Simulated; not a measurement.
# H_O in LaOF (P4/nmm), charge −1, part 2 of 2

One charge state (−1) of a hydrogen on a lattice site in LaOF (P4/nmm), run in a cell of 48 host atoms with 1 O taken out and 1 H put in.

Plane-wave PAW DFT, r2SCAN; relaxation and single points of a defect supercell at fixed charge in a uniform background.

So far: The starting structure; Relaxing the atoms, r2SCAN.

**3. Levels and charges at this geometry**

Level of this step: plane-wave PAW DFT, r2SCAN; single point of a charged defect supercell on the structure relaxed with r2SCAN.

The relaxed structure is kept and the sampling changed to a 2×2×2 shifted mesh. This run also reports how far each state near the gap is spread.

The sampling is now a 2×2×2 shifted mesh.

qm1.point/input.yaml

```yaml
crystal:
  checkpoint: "../qm1.relax_smeared.run"
  host: checkpoint
total_charge: -1
basis:
  ecutwfc: 500
  xc_grid: 2
hamiltonian:
  xc: r2scan
kpoints:
  mp_grid: { grid: [2, 2, 2], shift: [0.5, 0.5, 0.5] }
scf:
  occupations: { method: fermi_dirac, width: 0.01 }
  max_iter: 80
output:
  forces: true
  eigenvalues: true
  charged_corrections:
    epsilon: [3.78, 3.78, 3.33]
    static_epsilon: [17.99, 17.99, 12.96]
    defect_position: [0.5, 0.5, 0.75]
  eigenstates: { localisation: true }
  populations: true
  band_densities: [{ bands: [v1, v1] }, { bands: [c1, c1] }]
  write_density: true
  write_potential: true
  volumetric_format: npy
  elf: true
checkpoint:
  read: "../qm1.relax_smeared.run"
  write: "../qm1.point.run"
  compress: false
  write_wavefunctions: false
  write_every: 100000
```

On the command line:

```
$ dft run input.yaml --threads 4 --pin off --max-ram 7536MiB --backend cpu --events-out ev --progress --plain --runs-dir out
```

Numbers of over 12 decimals in the logs are rounded to 6 here.

The program printed:

```text
[...]
crystal.checkpoint: the structure is that of <dir>, a `relax` run, at its step 11: its result, under r2scan at a charge of -1 e; 48 atoms read, 0 with a starting moment; crystal.structure_sha256 for this input is
La: projections on atomic orbitals take those of the free atom [Kr 4d10] 4f0 5s2 5p6 5d1 6s2, of charge +0.00 (hamiltonian.pseudopotentials.projection_atoms); the dataset's partial waves leave at most 1.9e-5 of an orbital's norm unspanned inside its sphere
[...]
Crystal: 48 atoms, lattice volume = 774.560 Å³
Basis set: ecut = 500 eV, 19643 PW (Γ), exchange–correlation on 120×120×180 points (8 copies of the dense FFT grid, shifted against one another)
Bands: 238, of which v1, the nominal top of the filled ones, is band 190 counted from 1 (189 counted from 0)
Symmetry: 1 space group operations
[...]
k-points: 4 of 8 (time reversal used)
[...]
Stability of the state it starts from, as read at its close in the unpolarized treatment: not read negative (Ritz values of 1 − χ₀K, real part plus size of imaginary part, from 1.0 to 1.8, by its mixing steps under no symmetry)
[...]
SCF iter   9: F=-121831.115723 eV  HF=-121831.115723 eV  |F-HF|=4.86e-9  |Δ(HF+E_count)|=   2.12e-8  Δρ=2.20e-6  dr2=3.25e-8  dr2_τ=3.19e-9  ethr=2.63e-11  ⟨swp⟩=29.5  Hψ=9050  notcnv=0
SCF 1 converged in 9 iterations: F = -121831.115723 eV  dr2 = 3.25e-8
[...]
SCF converged after 9 iterations
Free energy (F): -121831.115723 eV
[...]
Internal energy: -121831.115723 eV  (E = F + TS)
E sigma→0 (E₀):  -121831.115723 eV
Fermi energy:    12.418907 eV
[...]
--- Forces (eV/Å), atoms counted from 1 ---
  atom   1  La     0.01758930    -0.00047127    -0.18942625
  atom   2  La    -0.01378298     0.01166351     0.02311970
  [... 7 atoms left out ...]
  atom  10  O      0.03194497    -0.02611270    -0.31598381
  [... 8 atoms left out ...]
  atom  19  La     0.05537068     0.00392541     0.12426177
  [... 2 atoms left out ...]
  atom  22  O      0.03391838     0.02815296    -0.31780309
  [... 9 atoms left out ...]
  atom  32  La     0.17555873     0.17248575     0.21136689
  [... 1 atom left out ...]
  atom  34  O      0.05120395    -0.20883171    -0.29312503
  [... 7 atoms left out ...]
  atom  42  F     -0.03534744    -0.00040139     0.07451179
  atom  43  La    -0.17410422     0.00265771     0.02808979
  atom  44  La     0.17826400    -0.17551964     0.21764436
  atom  45  H      0.03973830    -0.00058669    -0.00003541
  atom  46  O      0.04417887     0.20834040    -0.29668844
  [... 2 atoms left out ...]
  max |Σ_I F_I| component: 1.31e-3 eV/Å
[...]
F Makov-Payne    = n/a  (the rows are of the electrons' constant alone; dft place-levels tells what screens the charge)
[...]
--- Band table (eV) ---
[...]
[... further k-points left out ...]
--- Löwdin populations: 48 sites ---
  site symbol       q [e]
     0     La      9.9131
     1     La      9.9215
  [... 7 atoms left out ...]
     9      O      6.6003
  [... 8 atoms left out ...]
    18     La     10.0034
  [... 2 atoms left out ...]
    21      O      6.6005
  [... 9 atoms left out ...]
    31     La     10.0917
  [... 1 atom left out ...]
    33      O      6.5592
  [... 7 atoms left out ...]
    41      F      7.4879
    42     La     10.1192
    43     La     10.0920
    44      H      1.2132
    45      O      6.5592
  [... 2 atoms left out ...]
  spilling = 0.002218 (of n_electrons = 380.000000)
--- Band densities, each state counted as filled ---
  window                                       electrons  max residual (eV)  cut levels
  bands: [v1, v1]                               2.000000             3.3e-9           0
  bands: [c1, c1]                               2.000000             4.9e-4           0
```

Wall time 34 s (4 threads of AMD EPYC 9R45, shared host); peak memory 4.6 GiB; 2.1 min of CPU time.

The column dr2 measures how far the density is from self-consistency, as an energy; F and HF (Harris–Foulkes) agree once it is small.

Under r2SCAN at a 2×2×2 shifted mesh the largest force component on this structure is 0.32 eV/Å, so it isn't at rest in these settings.

States next to the filling edge at the first k-point, on the run's own zero (eigenstates.tsv). The participation number counts the atoms that a state is spread over, of 48; bands count from 0.

| spin | band | energy (eV) | occupation | participation | largest share on | share |
| --- | --- | --- | --- | --- | --- | --- |
| both | 184 | 7.481 | 2.00 | 10.0 | O4 | 0.13 |
| both | 185 | 7.498 | 2.00 | 17.3 | O39 | 0.09 |
| both | 186 | 7.540 | 2.00 | 10.8 | H45 | 0.14 |
| both | 187 | 7.564 | 2.00 | 9.7 | O33 | 0.17 |
| both | 188 | 7.577 | 2.00 | 10.6 | O40 | 0.14 |
| both | 189 | 12.220 | 2.00 | 16.2 | H45 | 0.11 |
| both | 190 | 12.620 | 0.00 | 16.6 | H45 | 0.12 |
| both | 191 | 12.746 | 0.00 | 34.7 | La19 | 0.05 |
| both | 192 | 12.764 | 0.00 | 34.7 | La44 | 0.05 |
| both | 193 | 12.886 | 0.00 | 32.6 | La1 | 0.05 |
| both | 194 | 12.935 | 0.00 | 31.3 | La1 | 0.07 |

Under r2SCAN at the first k-point of a 2×2×2 shifted mesh, the highest filled state is spread over 16 of 48 atoms, and the lowest empty one, 0.40 eV above it, is spread over 17 of 48 atoms.

Valence electrons by atom (Löwdin), nearest atoms first, with the excess over far atoms of the same element, which can also hold differences between inequivalent host sites (the log counts sites from 0):

| atom | distance from the centre (Å) | electrons | excess |
| --- | --- | --- | --- |
| H45 | 0.06 | 1.213 | - |
| La43 | 2.37 | 10.119 | 0.186 |
| La32 | 2.42 | 10.092 | 0.158 |
| La44 | 2.42 | 10.092 | 0.159 |
| La19 | 2.48 | 10.003 | 0.070 |
| O10 | 2.82 | 6.600 | 0.008 |
| O22 | 2.83 | 6.600 | 0.008 |
| F42 | 2.83 | 7.488 | 0.012 |

Smooth density of the highest filled band in the ac plane at fractional y = 0.500, through the centre, with atoms of La and O and F and H within 0.45 Å of it.

Ten steps, logarithmic in the rise over the least value, from '_' (0.000 Å⁻³) to '@' (0.075 Å⁻³), each cell a mean:
```
==::__....____......--++--__..--++**++==::..--
____::----::--==::____......__==**##**++::____
__::--==++****==::::------==++==**##**==..____
..--====++##**==++++++++==++****##%%##++==::__
++**++==::++**++****++++--::--++%%%%++++==--..
####==::__--++++****++--::++##%%@@@@##--..==**
++::..__::--==++++++--::++##%%@@@@@@%%**==::**
::::::::----====++==::==##%%@@@@@@@@@@%%**==..
__::--------======--::==##@@@@@@@@@@@@%%##**--
__..::------------::..--**%%@@@@@@@@%%%%##++--
::......::::::::......::--++##%%%%%%%%##**--..
**++::____________--**%%##::++####%%##**==--##
**##==::______..::++%%##**::::++##%%##++..::**
..--::::::::..::----==::..::..--**%%**::::::..
______..::==--::....____..::==++**%%**++==::__
________::====::__________....--**##**--....__
..______..::::..______..____..--++++==--______
::::______....______::::..____::------::____..
..____________________::::____....::..______::
________________________..____________________
______________________________________________
__________________________________..__________
____________________..::..____....::::..____..
----..______________..==--__..::--==--::..::==
```
Columns run along a (8.2 Å), rows up along c (11.7 Å). Atoms in or near the plane, at fractional coordinates: La at (0.25, 0.36), O at (0.99, 0.25), F at (0.00, 0.00), La at (0.24, 0.86), O at (0.00, 0.75), F at (0.01, 0.49), La at (0.75, 0.36), O at (0.50, 0.25), F at (0.50, 0.99), La at (0.75, 0.85), H at (0.49, 0.75), F at (0.48, 0.49).

Smooth density of the lowest empty band in the ac plane at fractional y = 0.500, through the centre, with atoms of La and O and F and H within 0.45 Å of it.

Values in units of 1e-2 Å⁻³, 13 rows by 16 columns, each cell a mean:
```
0.1 0.0 0.1 0.9 2.7 1.0 0.1 0.7 1.6 0.2 0.4 1.1 0.3 0.2 0.2 0.2
0.0 0.1 0.9 5.0 6.1 2.2 1.7 1.3 1.2 1.2 0.9 2.1 1.6 1.0 0.7 0.2
1.1 0.2 0.5 2.2 7.3 2.3 0.6 0.9 1.7 2.0 1.4 0.7 1.0 0.4 0.4 1.1
1.4 0.2 0.6 2.2 4.3 4.1 2.9 1.5 0.5 0.3 0.2 0.2 0.3 0.1 0.1 0.4
0.1 0.4 1.2 2.2 3.4 4.4 4.7 3.5 1.6 0.5 0.3 0.2 0.1 0.1 0.0 0.0
0.1 0.2 0.8 1.4 1.8 1.8 1.3 0.9 0.4 0.1 0.1 0.1 0.1 0.1 0.0 0.0
1.0 0.2 0.2 0.7 0.8 0.3 0.2 3.3 2.2 0.2 0.1 0.1 0.1 0.1 0.1 0.4
0.0 0.0 0.1 0.6 0.8 0.1 0.0 0.3 0.5 0.2 0.1 0.2 0.3 0.1 0.1 0.1
0.0 0.0 0.1 0.6 0.8 0.1 0.0 0.0 0.0 0.0 0.0 0.4 0.5 0.2 0.0 0.0
0.1 0.0 0.0 0.1 0.2 0.1 0.0 0.1 0.2 0.1 0.0 0.1 0.1 0.0 0.0 0.1
0.0 0.0 0.1 0.1 0.2 0.1 0.0 0.1 0.1 0.0 0.0 0.0 0.0 0.0 0.0 0.0
0.0 0.1 0.1 0.2 0.2 0.1 0.0 0.0 0.0 0.0 0.0 0.0 0.0 0.0 0.0 0.0
0.2 0.1 0.2 0.4 0.5 0.3 0.1 0.5 0.8 0.0 0.0 0.1 0.1 0.0 0.0 0.1
```
Columns run along a (8.2 Å), rows up along c (11.7 Å). Atoms in or near the plane, at fractional coordinates: La at (0.25, 0.36), O at (0.99, 0.25), F at (0.00, 0.00), La at (0.24, 0.86), O at (0.00, 0.75), F at (0.01, 0.49), La at (0.75, 0.36), O at (0.50, 0.25), F at (0.50, 0.99), La at (0.75, 0.85), H at (0.49, 0.75), F at (0.48, 0.49).

Electrostatic potential energy in the ac plane at fractional y = 0.500, through the centre, with atoms of La and O and F and H within 0.45 Å of it. With pseudopotentials it is smooth inside the atoms' cores, unlike the true potential.

Ten even steps from '_' (-35 eV) to '@' (14 eV), each cell a mean:
```
..==%%%%######%%%%%%--__..**@@%%%%%%%%%%@@##::
%%%%%%**--..::==##%%%%##%%@@%%**==--==**%%@@%%
@@%%##--__::..__==%%@@@@@@%%**::__..__::**%%@@
@@%%##::__==::__==%%@@@@@@%%**....++..__++%%@@
++**%%**::....--**%%@@@@@@%%##--..____--##%%**
__::##%%##****##%%@@##--++@@%%##**++**##%%**..
..==%%@@@@@@@@@@@@@@%%++##@@@@@@@@@@@@@@@@%%--
%%@@@@@@@@@@@@@@@@@@@@@@@@@@@@@@@@@@@@@@@@@@@@
@@@@@@@@@@@@@@@@@@@@@@@@@@@@@@@@@@@@@@@@@@@@@@
@@@@@@@@@@@@@@@@@@@@@@@@@@@@@@@@@@@@@@@@@@@@@@
**%%@@@@@@@@@@@@@@@@%%##%%@@@@@@@@@@@@@@@@@@%%
__::%%@@@@@@@@@@@@##..__::%%@@@@@@@@@@@@@@##..
__::%%%%%%##%%%%@@##..__::%%@@%%######%%@@##::
##%%%%##==::::==##%%%%##%%%%##++::..::++##%%%%
@@@@##==__....__==%%@@@@@@%%++....--__..**%%@@
@@@@##--__==--__--##@@@@@@%%++....--__..**%%@@
**%%%%++::____::**%%%%**##%%##==....::++##%%**
__--%%%%##****##%%%%--__..**@@%%######%%@@++__
..++@@@@@@%%%%@@@@@@==..::##@@@@@@@@@@@@@@**::
%%@@@@@@@@@@@@@@@@@@@@%%%%@@@@@@@@@@@@@@@@@@%%
@@@@@@@@@@@@@@@@@@@@@@@@@@@@@@@@@@@@@@@@@@@@@@
@@@@@@@@@@@@@@@@@@@@@@@@@@@@@@@@@@@@@@@@@@@@@@
++%%@@@@@@@@@@@@@@@@%%####@@@@@@@@@@@@@@@@@@**
__--%%@@@@@@@@@@@@%%--__..**@@@@@@@@@@@@@@**__
```
Columns run along a (8.2 Å; values clipped at the 3rd and 97th percentile), rows up along c (11.7 Å). Atoms in or near the plane, at fractional coordinates: La at (0.25, 0.36), O at (0.99, 0.25), F at (0.00, 0.00), La at (0.24, 0.86), O at (0.00, 0.75), F at (0.01, 0.49), La at (0.75, 0.36), O at (0.50, 0.25), F at (0.50, 0.99), La at (0.75, 0.85), H at (0.49, 0.75), F at (0.48, 0.49).

From the caveats of place-levels on the r2SCAN run of this state at a 2×2×2 shifted mesh, each cut to its opening words:

- charge −1: it parts from the run at its places by a charge that spreads by about 1.7 Å along one vector (1.4 Å or more is wide), by its potential at epsilon [3.78, 3.78, [...]
- charge −1: the host's ions (past the first shell or, of a walk that freed a part, those that it held) aren't shown at rest: they stand up to 0.163 Å off their sites, 0.62 [...]
- charge −1: its sublattices stand up to 0.0401 Å off the host's, which by the two runs' forces adds about +0.03 eV to its energy against the host's, and moves the band [...]

**4. Summary of results**

```
charge                                                                 : −1
total moment                                                           : none, the run has no spin polarisation
energy over the lowest state of this charge, uncorrected               : 0.24 eV
energy gained in the first finished relaxation of this state as set up : 1.44 eV, from the randomly displaced start
largest displacement from the ideal sites                              : 0.16 Å
neighbours of H45                                                      : La 2.40, La 2.40, La 2.43, La 2.46, O 2.79, O 2.79 Å
correction by place-levels, image charge and alignment (r2SCAN)        : 0.16 eV
move of H45 off its site                                               : 0.04 Å
highest filled state at the first k-point                              : spread over 16 of 48 atoms
lowest empty state at the first k-point                                : 0.40 eV above it, spread over 17 of 48 atoms
```

**Reading.** At charge −1 the cell relaxes by 1.44 eV from its start (a figure that depends in part on that start) in its first finished relaxation; after the last one (r2SCAN) atoms stand up to 0.16 Å from the ideal sites; at the first k-point the highest filled state is spread over 16 of 48 atoms and the lowest empty one lies 0.40 eV above it. place-levels (r2SCAN) holds charge −1 at 2 μB (lowest) and 0 μB (0.25 eV over the lowest), and puts (0/−1) at 4.67 eV above the valence top, with a gap of 5.04 eV. Another run of this charge, with another spin or start, lies 0.24 eV lower under r2SCAN at a 2×2×2 shifted mesh, so this is not the ground state. The energy fell by 1.439 eV from the randomly displaced start; against the sites as typed, F48 ends farthest off, by 0.16 Å, once the mean shift is taken out. What this leaves open: the images are only 8.2 Å apart; r2SCAN makes the gap too small and tends to spread out bound carriers; spin–orbit coupling, which can matter with heavy atoms, is left out; force components of up to 0.32 eV/Å remain in a run at the final settings.

[Logs are printed without paths, hosts, clocks, repeated set-up lines and the standing remarks that a program may print on its own settings, such as how far it seeks lower states.]

[Hosts, paths, dates, database ids (printed as entryN), source tags and the programs' standing remarks are cut or masked in the printed files.]

[A defect's name tells the site on which it was built; relaxed atoms can leave that site.]

[For some hosts the program warned that the k-mesh of the response run may be too coarse for force constants and the static dielectric constant; such warnings are not shown here.]
